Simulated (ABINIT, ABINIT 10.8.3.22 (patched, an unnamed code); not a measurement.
## A GW run on BN (R3m) in ABINIT, with inputs changed

A base run on BN (R3m), then changed inputs.

Calculated with ABINIT 10.8.3.22 (patched build); LDA and many-body steps on it, plane waves.

Report form: the programs' logs are mostly left out.

## 1. The starting structure

It takes space group R3m (No. 160, trigonal). Conventional cell: a = 2.502 Å, b = 2.502 Å, c = 10.119 Å, α = 90.00°, β = 90.00°, γ = 120.00°. Nearest to B lie 3 N at 1.44 Å. N has 3 B at 1.44 Å nearest. Farther neighbours and most contacts between anions are not listed.

The cell and positions are those that the Materials Project relaxed with its own functionals (PBE, PBE+U or r2SCAN), kept fixed. This is not the form that BN usually takes at ambient conditions.

## 2. Screening, 6×6×6 mesh, 16 bands, screening to 114.3 eV

This step: ABINIT 10.8.3.22 (patched build); RPA screening on LDA, plane waves, norm-conserving pseudopotentials.

The RPA dielectric matrix is built and inverted for each q.

Contents of run.abi:

```
acell 3*1.0 Angstrom
rprim 
  1.251121783212 0.722335498301 3.372934403305
  -1.251121783212 0.722335498301 3.372934403305
  -0.000000000000 -1.444670996678 3.372934403289
ntypat 2
znucl 5 7
natom 2
typat 1 2
xred 
  0.999671200000 0.999671200000 0.999671200000
  0.332761800000 0.332761800000 0.332761800000
pp_dirpath "pseudos"
pseudos "B.upf, N.upf"
ecut 36
ngkpt 6 6 6
nshiftk 1
shiftk 0 0 0
kptopt 1
chksymbreak 0
istwfk *1
occopt 1
irdwfk 1
optdriver 3
nband 16
ecuteps 4.2
inclvkb 2
awtr 1
symchi 1
indata_prefix "in"
outdata_prefix "out"
tmpdata_prefix "tmp"
```

On the command line:

```bash
abinit run.abi > log
```

It took 41 s on 1 MPI rank of Arm Neoverse V1, shared host; peak memory 0.2 GiB.

Numbers from this step:

```yaml
eps_infinity_with_local_fields_on_this_mesh_along_the_program_s_q_direction: 3.873
the_same_without_local_fields: 4.203
plasma_frequency: 24.56 eV
plane_waves_in_the_screening_matrix: 53
```

Local fields lower ε∞ by 8 %.

## 3. Base

The self-energy is evaluated for the states that the input lists, and the levels follow from it, in one-shot runs by the linearised quasiparticle equation.

This step: G0W0 on LDA, plane waves, norm-conserving pseudopotentials.

run.abi, as its differences from that of step 2:

```diff
@@ -23,8 +23,19 @@
 irdwfk 1
-optdriver 3
+optdriver 4
 nband 16
+gwcalctyp 0
+ecutsigx 36
+symsigma 1
+nkptgw 3
+kptgw 
+  -0.3333333333 0.3333333333 0.0000000000
+  0.5000000000 0.5000000000 0.0000000000
+  0.0000000000 0.0000000000 0.0000000000
+bdgw 
+  3 6
+  3 6
+  3 7
 ecuteps 4.2
-inclvkb 2
-awtr 1
-symchi 1
+irdscr 1
+ppmodel 1
 indata_prefix "in"
```

On the command line:

```bash
abinit run.abi > log
```

It took 8.5 s on 1 MPI rank; peak memory 0.26 GiB.

Numbers from this step:

| Item | Value |
| --- | --- |
| G0W0 gap on the points computed | 5.788 eV |
| starting gap on the mesh | 4.132 eV |
| k of the valence top | -0.3333, 0.3333, 0 |
| k of the conduction bottom | 0.5, 0.5, 0 |
| Z at the valence top | 0.806 |
| Z at the conduction bottom | 0.838 |
| least direct G0W0 gap on the computed points | 6.328 eV |

The gap on the mesh goes from 4.13 eV to 5.79 eV, a correction of +1.66 eV.

## 4. Smaller part of the screening matrix

run.abi, as its differences from that of step 3:

```diff
@@ -37,3 +37,3 @@
   3 7
-ecuteps 4.2
+ecuteps 2.1
 irdscr 1
```

On the command line:

```bash
abinit run.abi > log
```

Run time: 7 s. Hardware: 1 MPI rank; peak memory 0.25 GiB.

This step gave:

- G0W0 gap on the points computed: 5.879 eV
- starting gap on the mesh: 4.132 eV
- k of the valence top: -0.3333, 0.3333, 0
- k of the conduction bottom: 0.5, 0.5, 0
- Z at the valence top: 0.816
- Z at the conduction bottom: 0.841
- least direct G0W0 gap on the computed points: 6.449 eV

## 5. The runs together

Times are wall times on 1 MPI rank of Arm Neoverse V1, shared host, good to a factor of about two. A run's time includes the screening step that it read.

```
                                 run   mesh  bands  screening cutoff (eV)  DFT gap (eV)  gap on the mesh (eV)  direct (eV)  ε∞ used  time
                                base  6×6×6     16                  114.3         4.132                 5.788        6.328     3.87  49 s
smaller part of the screening matrix  6×6×6     16                   57.1         4.132                 5.879        6.449     3.87  48 s
```

## 6. Results

- base: 5.788 eV
- smaller part of the screening matrix: 5.879 eV
- known limits: not at the basis limit

What this shows: Smaller part of the screening matrix: +0.091 eV against base (keys changed: ecuteps). Bands and cutoff are finite, so the gap is not at the basis limit. The miss can reach some tenths of an eV and take either sign; the mesh is an error of its own. In the G0W0 runs levels were corrected at 3 k points alone, so a gap called «on the mesh» is the least over those, and an edge elsewhere would be missed. A denser mesh or path gives a starting gap of 4.08 eV: the GW mesh misses a band edge, so its gaps are not the fundamental one.

[Paths, hosts, dates, memory and timing lines, banners, echoed tables and standing remarks are left out of the program output.]

[Logs are printed without paths, hosts, clocks, repeated set-up lines and the standing remarks that a program may print on its own settings, such as how far it seeks lower states.]

[Runs of the session that timed out or met a known fault of the program may be left out.]

[Hosts, paths, dates, database ids (printed as entryN), source tags and the programs' standing remarks are cut or masked in the printed files.]

[G0W0 gaps are taken among the corrected bands and points alone; a level outside them can change the order at an edge.]

[Where the unnamed code stands beside ABINIT at settings called matched, ABINIT's density can come from a denser mesh and the files from another edition; pairs whose starting gaps differed by over 0.03 eV were left out, so agreement reads better than it is.]
